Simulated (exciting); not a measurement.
Two BSE runs for the S K edge of Ag3SI, space group Pm-3m. Run A: exciting, all-electron LAPW+lo, LDA, exchange and screened direct term (singlet BSE), 3×3×3 shifted k points, 40 conduction bands, |G+q| up to 3 bohr⁻¹, full RPA screening with nempty = 72, Lorentzian half width 0.45 eV. Run B has a fault in its input.

Energy from the Kohn–Sham onset, core level to the lowest empty state found on the meshes used; one zero for both, scaled to A's maximum:

| E (eV) | A | B |
| --- | --- | --- |
| -4.5 | 0.01 | 0.02 |
| -4.0 | 0.02 | 0.02 |
| -3.5 | 0.02 | 0.03 |
| -3.0 | 0.02 | 0.03 |
| -2.5 | 0.03 | 0.04 |
| -2.0 | 0.03 | 0.06 |
| -1.5 | 0.05 | 0.08 |
| -1.0 | 0.06 | 0.13 |
| -0.5 | 0.10 | 0.22 |
| 0.0 | 0.18 | 0.50 |
| 0.5 | 0.37 | 1.04 |
| 1.0 | 0.63 | 1.40 |
| 1.5 | 0.87 | 1.23 |
| 2.0 | 1.00 | 0.76 |
| 2.5 | 0.77 | 0.61 |
| 3.0 | 0.70 | 0.63 |
| 3.5 | 0.71 | 0.54 |
| 4.0 | 0.67 | 0.47 |
| 4.5 | 0.55 | 0.32 |
| 5.0 | 0.33 | 0.22 |
| 5.5 | 0.28 | 0.22 |
| 6.0 | 0.27 | 0.22 |
| 6.5 | 0.26 | 0.21 |
| 7.0 | 0.28 | 0.24 |
| 7.5 | 0.25 | 0.20 |
| 8.0 | 0.22 | 0.20 |
| 8.5 | 0.28 | 0.26 |
| 9.0 | 0.32 | 0.28 |
| 9.5 | 0.30 | 0.26 |
| 10.0 | 0.29 | 0.24 |
| 10.5 | 0.27 | 0.23 |
| 11.0 | 0.27 | 0.24 |
| 11.5 | 0.31 | 0.27 |
| 12.0 | 0.32 | 0.27 |
| 12.5 | 0.30 | 0.24 |
| 13.0 | 0.28 | 0.21 |
| 13.5 | 0.22 | 0.18 |
| 14.0 | 0.21 | 0.17 |
| 14.5 | 0.17 | 0.14 |
| 15.0 | 0.16 | 0.13 |
| 15.5 | 0.13 | 0.11 |
| 16.0 | 0.13 | 0.11 |
| 16.5 | 0.15 | 0.13 |
| 17.0 | 0.17 | 0.16 |
| 17.5 | 0.19 | 0.17 |
| 18.0 | 0.18 | 0.15 |
| 18.5 | 0.17 | 0.14 |
| 19.0 | 0.19 | 0.16 |

Question: What most likely went wrong in run B?

Far too few empty states in the screening (empty states in the screening from 72 to 3). The spectrum differs from run A by 50 % r.m.s. Moving the earlier curve by -0.8 eV leaves 27 %. The highest maximum lies at 1.1 eV (1.45), against 1.9 eV (1.00). The first bright state moves from 0.24 to 0.10 eV. Too few states underscreen, so the attraction is too strong. Other settings could leave a like mark; this is the change that was made.

Wall times in the study that this comes from, which may hold more runs than are used here (exciting, LDA, LAPW, Ag3SI, 5 atoms, k-mesh 3×3×3), all on 4 MPI ranks of Arm Neoverse V2, shared host:

| run | empty bands | runs | wall time |
| --- | --- | --- | --- |
| SCF | – | 2 | 33 s each |
| core-level BSE | 40 | 1 | 10 min |
| core-level BSE, from stored matrix elements (altered settings) | 40 | 1 | 2.2 min |

Each time is that of one step. Some steps read the files of earlier runs, which need not all be listed here.

[Hosts, paths, dates, database ids (printed as entryN), source tags and the programs' standing remarks are cut or masked in the printed files.]
